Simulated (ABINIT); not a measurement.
**BaO (Fm-3m): a self-consistent loop beyond G0W0, cycle by cycle**

How far does self-consistency move the gap of BaO (Fm-3m)?

Program: ABINIT 10.8.3. Level of theory: PBE and many-body steps on it, plane waves. Results are calculated unless marked as measured.

The database entry behind the starting cell differs from later determinations by our own check (about 0.7 % short), so it need not match the best structure at ambient conditions.

### 1. The starting structure

Symmetry: Fm-3m, No. 225, cubic system. Conventional cell: a = 5.500 Å, b = 5.500 Å, c = 5.500 Å, α = 90.00°, β = 90.00°, γ = 90.00°. Nearest to Ba lie 6 O at 2.75 Å. O has 6 Ba at 2.75 Å nearest. Farther neighbours and most contacts between anions are not listed.

The cell and positions come from the Crystallography Open Database and are kept as given unless a step says otherwise. Spin-orbit coupling is left out unless a step names it.

### 2. Empty states on the mesh, 4×4×4 mesh, 83 bands

This step: ABINIT 10.8.3; DFT, PBE, plane waves, norm-conserving pseudopotentials.

The sums over transitions need many empty states on a uniform mesh; this step solves for them.

File run.abi:

```
acell 3*1.0 Angstrom
rprim 
  -0.000000000000 2.750000000000 2.750000000000
  2.750000000000 -0.000000000000 2.750000000000
  2.750000000000 2.750000000000 -0.000000000000
ntypat 2
znucl 56 8
natom 2
typat 1 2
xred 
  0.000000000000 0.000000000000 0.000000000000
  0.500000000000 0.500000000000 0.500000000000
pp_dirpath "pseudos"
pseudos "Ba.upf, O.upf"
ecut 36
ngkpt 4 4 4
nshiftk 1
shiftk 0 0 0
kptopt 1
chksymbreak 0
irdden 1
istwfk *1
nband 83
prtvol 0
optdriver 6
gwr_task "HDIAGO"
paral_kgb 0
occopt 1
indata_prefix "in"
outdata_prefix "out"
tmpdata_prefix "tmp"
```

Launch:

```
OMP_NUM_THREADS=1 mpirun -n 8 abinit run.abi > log
```

The program printed:

```text
.Version 10.8.3 of ABINIT. v10.8.2 released Aug 2026.

 Symmetries : space group Fm -3 m (#225); Bravais cF (face-center cubic)
[... echo of the input left out ...]
== DATASET  1 ==================================================================
-   mpi_nproc: 8, omp_nthreads: 1 (-1 if OMP is not activated)

--- !DatasetInfo
iteration_state: {dtset: 1, }
dimensions: {natom: 2, nkpt: 8, mband: 83, nsppol: 1, nspinor: 1, nspden: 1, mpw: 2914, }
cutoff_energies: {ecut:  36.0, pawecutdg:  -1.0, }
[...]
Direct band gap semiconductor
 Fundamental gap:     1.938 (eV)
   VBM:     5.775 (eV) at k: [ 5.0000E-01,  5.0000E-01,  0.0000E+00]
   CBM:     7.713 (eV) at k: [ 5.0000E-01,  5.0000E-01,  0.0000E+00]
 Direct gap:         1.938 (eV) at k: [ 5.0000E-01,  5.0000E-01,  0.0000E+00]

== END DATASET(S) ==============================================================
================================================================================

 -outvars: echo values of variables after computation  --------
           etotal      0.0000000000E+00
            nband          83
             nkpt           8
          spgroup         225
 [... the other variables as echoed above ...]

 Calculation completed.
```

Run time: 12 s. Hardware: 8 MPI ranks of Intel Xeon 6975P-C (Granite Rapids), shared host; peak memory 4.1 GiB; 91 s of CPU time.

This step gave:

| Property | Result |
| --- | --- |
| gap | 1.938 eV |
| k of the valence top | 0.5, 0.5, 0 |
| k of the conduction bottom | 0.5, 0.5, 0 |
| least direct gap | 1.938 eV |
| k points computed | 8 |
| lowest point of the top converged band, above the valence top | 70.1781 eV |

On this mesh the gap is 1.938 eV.

The density comes from a self-consistent run that is not shown.

### 3. Screening, 4×4×4 mesh, 75 bands, screening to 136.1 eV

The RPA dielectric matrix is built and inverted for each q.

This step: RPA screening on PBE, plane waves, norm-conserving pseudopotentials.

Changes to run.abi since step 2:

```diff
@@ -20,10 +20,11 @@
 chksymbreak 0
-irdden 1
 istwfk *1
-nband 83
-prtvol 0
-optdriver 6
-gwr_task "HDIAGO"
-paral_kgb 0
 occopt 1
+irdwfk 1
+optdriver 3
+nband 75
+ecuteps 5
+inclvkb 2
+awtr 1
+symchi 1
 indata_prefix "in"
```

The program printed:

```text
.Version 10.8.3 of ABINIT. v10.8.2 released Aug 2026.

 Symmetries : space group Fm -3 m (#225); Bravais cF (face-center cubic)
[... echo of the input left out ...]
== DATASET  1 ==================================================================
-   mpi_nproc: 8, omp_nthreads: 1 (-1 if OMP is not activated)

--- !DatasetInfo
iteration_state: {dtset: 1, }
dimensions: {natom: 2, nkpt: 8, mband: 75, nsppol: 1, nspinor: 1, nspden: 1, mpw: 2914, }
cutoff_energies: {ecut:  36.0, pawecutdg:  -1.0, }
electrons: {nelect:   1.60000000E+01, charge:   0.00000000E+00, occopt:   1.00000000E+00, tsmear:   1.00000000E-02, }

 SCREENING: Calculation of the susceptibility and dielectric matrices

 Based on a program developped by R.W. Godby, V. Olevano, G. Onida, and L. Reining.
 Incorporated in ABINIT by V. Olevano, G.-M. Rignanese, and M. Torrent.
.Using double precision arithmetic ; gwpc =  8

[... cell and pseudopotentials left out ...]
--------------------------------------------------------------------------------

 ==== K-mesh for the wavefunctions ====
 Number of points in the irreducible wedge :     8
[... list of points left out ...]
 Together with 48 symmetry operations and time-reversal symmetry
 yields    64 points in the full Brillouin Zone.

 ==== Q-mesh for the screening function ====
 Number of points in the irreducible wedge :     8
[... list of points left out ...]
 Together with 48 symmetry operations and time-reversal symmetry
 yields    64 points in the full Brillouin Zone.

 setmesh: FFT mesh size selected  =    27x   27x   27
          total number of points  =        19683

 vcoul_init : cutoff-mode = AUXILIARY_FUNCTION
 q-points for optical limit:   1
     1)      0.000010    0.000020    0.000030

- screening: taking advantage of time-reversal symmetry
- Maximum band index for partially occupied states nbvw = 8
- Remaining bands to be divided among processors   nbcw = 67
- Number of bands treated by each node ~8

 Number of electrons calculated from density =   16.0000; Expected =   16.0000
 average of density, n =  0.057003
 r_s =    1.6119
 omega_plasma =   23.0305 [eV]

 calculating chi0 at frequencies [eV] :
  1    0.000000E+00    0.000000E+00
  2    0.000000E+00    2.303049E+01

--------------------------------------------------------------------------------
  q-point number  1        q = ( 0.000000, 0.000000, 0.000000) [r.l.u.]
--------------------------------------------------------------------------------
[... chi0 elements left out ...]
 For q-point:  0.000010 0.000020 0.000030
  dielectric constant =   4.1731
  dielectric constant without local fields =   4.6504

  Average fulfillment of the sum rule on Im[epsilon] for q-point    1 :     74.55  [%]
[... wings left out ...]
  q-point number  2        q = ( 0.250000, 0.000000, 0.000000) [r.l.u.]
--------------------------------------------------------------------------------
[... chi0 elements left out ...]
  Average fulfillment of the sum rule on Im[epsilon] for q-point    2 :     88.81  [%]

 [... 6 further q-points ...]
```

It took 5.4 s on 8 MPI ranks; peak memory 1.1 GiB; 42 s of CPU time.

Numbers from this step:

- ε∞ with local fields, on this mesh, along the program's q direction: 4.173
- the same without local fields: 4.650
- plasma frequency: 23.03 eV
- plane waves in the screening matrix: 169

Local fields lower ε∞ by 10 %. On a Γ-centred mesh this coarse the value itself is usually too large, while a short band sum pulls it down.

### 4. G0W0

The self-energy is evaluated for the states that the input lists, and the levels follow from it, in one-shot runs by the linearised quasiparticle equation.

This step: G0W0 on PBE, plane waves, norm-conserving pseudopotentials.

Changes to run.abi since step 3:

```diff
@@ -23,8 +23,17 @@
 irdwfk 1
-optdriver 3
+optdriver 4
 nband 75
+gwcalctyp 0
+ecutsigx 36
+symsigma 1
+nkptgw 2
+kptgw 
+  0.5000000000 0.5000000000 0.0000000000
+  0.0000000000 0.0000000000 0.0000000000
+bdgw 
+  6 10
+  6 12
 ecuteps 5
-inclvkb 2
-awtr 1
-symchi 1
+irdscr 1
+ppmodel 1
 indata_prefix "in"
```

The program printed:

```text
.Version 10.8.3 of ABINIT. v10.8.2 released Aug 2026.

 Symmetries : space group Fm -3 m (#225); Bravais cF (face-center cubic)
[... echo of the input left out ...]
== DATASET  1 ==================================================================
-   mpi_nproc: 8, omp_nthreads: 1 (-1 if OMP is not activated)

--- !DatasetInfo
iteration_state: {dtset: 1, }
dimensions: {natom: 2, nkpt: 8, mband: 75, nsppol: 1, nspinor: 1, nspden: 1, mpw: 2914, }
cutoff_energies: {ecut:  36.0, pawecutdg:  -1.0, }
electrons: {nelect:   1.60000000E+01, charge:   0.00000000E+00, occopt:   1.00000000E+00, tsmear:   1.00000000E-02, }

 SIGMA: Calculation of the GW corrections

 Based on a program developped by R.W. Godby, V. Olevano, G. Onida, and L. Reining.
 Incorporated in ABINIT by V. Olevano, G.-M. Rignanese, and M. Torrent.
.Using double precision arithmetic ; gwpc =  8

[... cell and pseudopotentials left out ...]
--------------------------------------------------------------------------------

 ==== K-mesh for the wavefunctions ====
 Number of points in the irreducible wedge :     8
[... list of points left out ...]
 Together with 48 symmetry operations and time-reversal symmetry
 yields    64 points in the full Brillouin Zone.

 ==== Q-mesh for screening function ====
 Number of points in the irreducible wedge :     8
[... list of points left out ...]
 Together with 48 symmetry operations and time-reversal symmetry
 yields    64 points in the full Brillouin Zone.

 vcoul_init : cutoff-mode = AUXILIARY_FUNCTION
 q-points for optical limit:   1
     1)      0.000010    0.000020    0.000030
 setmesh: FFT mesh size selected  =    40x   40x   40
          total number of points  =        64000

 Number of electrons calculated from density =   16.0000; Expected =   16.0000
 average of density, n =  0.057003
 r_s =    1.6119
 omega_plasma =   23.0305 [eV]

 === KS Band Gaps ===
  >>>> For spin  1
   Minimum direct gap =   1.9384 [eV], located at k-point      :   0.5000  0.5000  0.0000
   Fundamental gap    =   1.9384 [eV], Top of valence bands at :   0.5000  0.5000  0.0000
                                       Bottom of conduction at :   0.5000  0.5000  0.0000
 SIGMA fundamental parameters:
 PLASMON POLE MODEL  1
 number of plane-waves for SigmaX                 2891
 number of plane-waves for SigmaC and W            169
 number of plane-waves for wavefunctions          2891
 number of bands                                    75
 number of independent spin polarizations            1
 number of spinorial components                      1
 number of k-points in IBZ                           8
 number of q-points in IBZ                           8
 number of symmetry operations                      48
 number of k-points in BZ                           64
 number of q-points in BZ                           64
 number of frequencies for dSigma/dE                 9
 frequency step for dSigma/dE [eV]                0.25
 number of omega for Sigma on real axis              0
 max omega for Sigma on real axis  [eV]           0.00
 zcut for avoiding poles [eV]                     0.10

 EPSILON^-1 parameters (SCR file):
 dimension of the eps^-1 matrix on file            169
 dimension of the eps^-1 matrix used               169
 number of plane-waves for wavefunctions          2891
 number of bands                                    75
 number of q-points in IBZ                           8
 number of frequencies                               2
 number of real frequencies                          1
 number of imag frequencies                          1

 matrix elements of self-energy operator (all in [eV])

 Perturbative Calculation

--- !SelfEnergy_ee
iteration_state: {dtset: 1, }
kpoint     : [   0.500,    0.500,    0.000, ]
spin       : 1
KS_gap     :    1.938
QP_gap     :    2.809
Delta_QP_KS:    0.870
data: !SigmaeeData |
     Band     E0 <VxcDFT>   SigX SigC(E0)      Z dSigC/dE  Sig(E)    E-E0       E
        6   5.561 -18.626 -23.551   4.405   0.768  -0.301 -19.026  -0.400   5.161
        7   5.561 -18.626 -23.551   4.405   0.768  -0.301 -19.026  -0.400   5.161
        8   5.775 -18.635 -23.382   4.230   0.773  -0.294 -19.034  -0.399   5.376
        9   7.713  -8.670  -4.499  -3.615   0.847  -0.181  -8.199   0.472   8.184
       10  11.860 -11.622  -6.690  -3.837   0.835  -0.197 -10.707   0.915  12.774

--- !SelfEnergy_ee
iteration_state: {dtset: 1, }
kpoint     : [   0.000,    0.000,    0.000, ]
spin       : 1
KS_gap     :    4.097
QP_gap     :    4.984
Delta_QP_KS:    0.887
data: !SigmaeeData |
     Band     E0 <VxcDFT>   SigX SigC(E0)      Z dSigC/dE  Sig(E)    E-E0       E
        6   5.336 -18.454 -23.546   4.533   0.766  -0.306 -18.881  -0.428   4.908
[...]
10  10.476  -9.825  -4.967  -3.928   0.841  -0.189  -9.042   0.783  11.258
       11  10.476  -9.825  -4.967  -3.928   0.841  -0.189  -9.042   0.783  11.258
       12  10.476  -9.825  -4.967  -3.928   0.841  -0.189  -9.042   0.783  11.258

== END DATASET(S) ==============================================================
================================================================================

 -outvars: echo values of variables after computation  --------
           etotal      0.0000000000E+00
            nband          75
             nkpt           8
          spgroup         225
 [... the other variables as echoed above ...]

 Calculation completed.
```

The job ended after 3.4 s (8 MPI ranks; peak memory 1.1 GiB).

Numbers from this step:

- G0W0 gap on the points computed: 2.808 eV
- starting gap on the mesh: 1.938 eV
- k of the valence top: 0.5, 0.5, 0
- k of the conduction bottom: 0.5, 0.5, 0
- Z at the valence top: 0.773
- Z at the conduction bottom: 0.847
- least direct G0W0 gap on the computed points: 2.808 eV

The gap on the mesh goes from 1.94 eV to 2.81 eV, a correction of +0.87 eV.

### 5. Self-consistent COHSEX, cycle 1

This step: self-consistent COHSEX on PBE, plane waves, norm-conserving pseudopotentials.

Changes to run.abi since step 4:

```diff
@@ -25,15 +25,27 @@
 nband 75
-gwcalctyp 0
+gwcalctyp 27
 ecutsigx 36
-symsigma 1
-nkptgw 2
+symsigma 0
+nkptgw 8
 kptgw 
+  0.0000000000 0.0000000000 0.0000000000
+  0.2500000000 0.0000000000 0.0000000000
+  0.5000000000 0.0000000000 0.0000000000
+  0.2500000000 0.2500000000 0.0000000000
+  0.5000000000 0.2500000000 0.0000000000
+  -0.2500000000 0.2500000000 0.0000000000
   0.5000000000 0.5000000000 0.0000000000
-  0.0000000000 0.0000000000 0.0000000000
+  -0.2500000000 0.5000000000 0.2500000000
 bdgw 
-  6 10
-  6 12
+  1 14
+  1 14
+  1 14
+  1 14
+  1 14
+  1 14
+  1 14
+  1 14
 ecuteps 5
 irdscr 1
-ppmodel 1
+rhoqpmix 0.3
 indata_prefix "in"
```

The program printed:

```text
.Version 10.8.3 of ABINIT. v10.8.2 released Aug 2026.

 Symmetries : space group Fm -3 m (#225); Bravais cF (face-center cubic)
[... echo of the input left out ...]
== DATASET  1 ==================================================================
-   mpi_nproc: 8, omp_nthreads: 1 (-1 if OMP is not activated)

--- !DatasetInfo
iteration_state: {dtset: 1, }
dimensions: {natom: 2, nkpt: 8, mband: 75, nsppol: 1, nspinor: 1, nspden: 1, mpw: 2914, }
cutoff_energies: {ecut:  36.0, pawecutdg:  -1.0, }
electrons: {nelect:   1.60000000E+01, charge:   0.00000000E+00, occopt:   1.00000000E+00, tsmear:   1.00000000E-02, }

 SIGMA: Calculation of the GW corrections

 Based on a program developped by R.W. Godby, V. Olevano, G. Onida, and L. Reining.
 Incorporated in ABINIT by V. Olevano, G.-M. Rignanese, and M. Torrent.
.Using double precision arithmetic ; gwpc =  8

[... cell and pseudopotentials left out ...]
--------------------------------------------------------------------------------

 ==== K-mesh for the wavefunctions ====
 Number of points in the irreducible wedge :     8
[... list of points left out ...]
 Together with 48 symmetry operations and time-reversal symmetry
 yields    64 points in the full Brillouin Zone.

 ==== Q-mesh for screening function ====
 Number of points in the irreducible wedge :     8
[... list of points left out ...]
 Together with 48 symmetry operations and time-reversal symmetry
 yields    64 points in the full Brillouin Zone.

 vcoul_init : cutoff-mode = AUXILIARY_FUNCTION
 q-points for optical limit:   1
     1)      0.000010    0.000020    0.000030
 setmesh: FFT mesh size selected  =    40x   40x   40
          total number of points  =        64000

 Number of electrons calculated from density =   16.0000; Expected =   16.0000
[...]
QP_gap     :    4.092
Delta_QP_KS:    2.153
data: !SigmaeeData |
     Band     E_DFT   <VxcDFT>   E(N-1)  <Hhartree>   SigX  SigC[E(N-1)]    Z     dSigC/dE  Sig[E(N)]  DeltaE  E(N)_pert E(N)_diago
[...]
--- !SelfEnergy_ee
iteration_state: {dtset: 1, }
kpoint     : [  -0.250,    0.500,    0.250, ]
spin       : 1
KS_gap     :    4.821
QP_gap     :    7.271
Delta_QP_KS:    2.451
data: !SigmaeeData |
     Band     E_DFT   <VxcDFT>   E(N-1)  <Hhartree>   SigX  SigC[E(N-1)]    Z     dSigC/dE  Sig[E(N)]  DeltaE  E(N)_pert E(N)_diago
[...]
13    15.680   -11.979    15.680    27.658    -5.833    -5.966     1.000     0.000   -11.799     0.180    15.859    15.881
       14    17.695   -10.149    17.695    27.843    -4.327    -6.124     1.000     0.000   -10.451    -0.302    17.393    17.396

 New Fermi energy :        1.795797E-01 Ha ,    4.886614E+00 eV
 New Exchange energy :    -6.643003E+00 Ha ,   -1.807653E+02 eV

 === QP Band Gaps ===
  >>>> For spin  1
   Minimum direct gap =   4.0954 [eV], located at k-point      :   0.5000  0.5000  0.0000
   Fundamental gap    =   4.0954 [eV], Top of valence bands at :   0.5000  0.5000  0.0000
                                       Bottom of conduction at :   0.5000  0.5000  0.0000

 writing QP data on file : out_QPS

 Convergence of QP corrections
 >>>>> For spin  1 <<<<<
.  kptgw no:  1; Maximum DeltaE = (  -5.255   0.000) for band index:  1
.  kptgw no:  2; Maximum DeltaE = (  -5.230   0.000) for band index:  1
.  kptgw no:  3; Maximum DeltaE = (  -5.202   0.000) for band index:  1
[...]
.  kptgw no:  7; Maximum DeltaE = (  -5.186   0.000) for band index:  1
.  kptgw no:  8; Maximum DeltaE = (  -5.185   0.000) for band index:  1

== END DATASET(S) ==============================================================
================================================================================

 -outvars: echo values of variables after computation  --------
           etotal      0.0000000000E+00
            nband          75
             nkpt           8
          spgroup         225
 [... the other variables as echoed above ...]

 Calculation completed.
```

Wall time 15 s (8 MPI ranks); peak memory 2 GiB.

Numbers from this step:

```yaml
quasiparticle_gap_on_the_mesh: 4.095 eV
gap_of_the_density_functional_on_the_mesh: 1.938 eV
k_of_the_valence_top: 0.5, 0.5, 0
k_of_the_conduction_bottom: 0.5, 0.5, 0
z_at_the_valence_top: 1
z_at_the_conduction_bottom: 1
least_direct_quasiparticle_gap_on_the_computed_points: 4.095 eV
```

Against G0W0 in ABINIT (4×4×4 mesh, 75 bands, screening to 136.1 eV, Godby-Needs plasmon pole), the gap moves by +1.287 eV.

(Part 1 of 4 ends here.)

[Paths, hosts, dates, memory and timing lines, banners, echoed tables and standing remarks are left out of the program output.]

[Logs are printed without paths, hosts, clocks, repeated set-up lines and the standing remarks that a program may print on its own settings, such as how far it seeks lower states.]

[Runs of the session that timed out or met a known fault of the program may be left out.]

[Hosts, paths, dates, database ids (printed as entryN), source tags and the programs' standing remarks are cut or masked in the printed files.]

[G0W0 gaps are taken among the corrected bands and points alone; a level outside them can change the order at an edge.]

[Where the unnamed code stands beside ABINIT at settings called matched, ABINIT's density can come from a denser mesh and the files from another edition; pairs whose starting gaps differed by over 0.03 eV were left out, so agreement reads better than it is.]
